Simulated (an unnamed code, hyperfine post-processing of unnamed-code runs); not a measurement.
# A contact shift by hand: 23Na in Na3CoPCO7

A spin-polarised calculation (DFT, PBEsol+U, plane-wave PAW, default files (PAW set soft_2), collinear spin, scalar-relativistic; the unnamed code) with all Co moments parallel (S = 1.5 each) puts a spin density ρ↑ − ρ↓ of -0.002123 e/Å³, counted along the moments, at one Na nucleus (4 Co through links of 97 to 100° (2) and 107 to 110° (2)). Take g = 2, spin-only moments and Θ = 0 K (a pure Curie law); γ/2π of 23Na is 11.2688 MHz/T.

**Task.** Find the contact field, the hyperfine constant and the contact shift at 298 K and 400 K, supposing that the crystal is a paramagnet with these local moments at both.

1. A spin density ρ_s carries a moment density μB ρ_s, and the contact field is B_c = (2μ₀/3) μB ρ_s. For 1 e/Å³ that is 7.769 T, so B_c = -0.01649 T.

2. With H = A S·I summed over the ions, A = γB_c/(2πS) = 11.2688 × −0.01649 / 1.5 = -0.124 MHz.

3. In a field B0 the paramagnet reaches only a fraction of saturation, M/M_sat = g μB (S + 1) B0 / [3 k_B (T − Θ)]. At 298 K this is 3.7568e-03 per tesla, or 0.883 % at 2.35 T.

4. The shift is that fraction of B_c over B0, so B0 drops out: δ = -0.01649 × 3.7568e-03 × 10⁶ = -62 ppm at 298 K.

5. At 400 K it scales by (298 − Θ)/(400 − Θ) = 0.745, to -46 ppm.

6. The sign says that the spin at the nucleus is opposite to the Co moments, as where spin polarisation outweighs delocalisation. Over this level and the 2 others of the session's ladder with the same moment and an open gap (any hybrids aside), the field runs from -0.0258 to -0.0147 T. Orbital and pseudocontact parts are not included.

Measured cost: 88 s on 4 threads of Intel Xeon 6975P-C (Granite Rapids), shared host (unnamed code, SCF and fields at the nuclei, PBEsol+U, spin-polarised, Na3CoPCO7, 26 atoms, k-mesh 4×4×3, cutoff 420 eV).

[Hosts, paths, dates, database ids (printed as entryN), source tags and the programs' standing remarks are cut or masked in the printed files.]
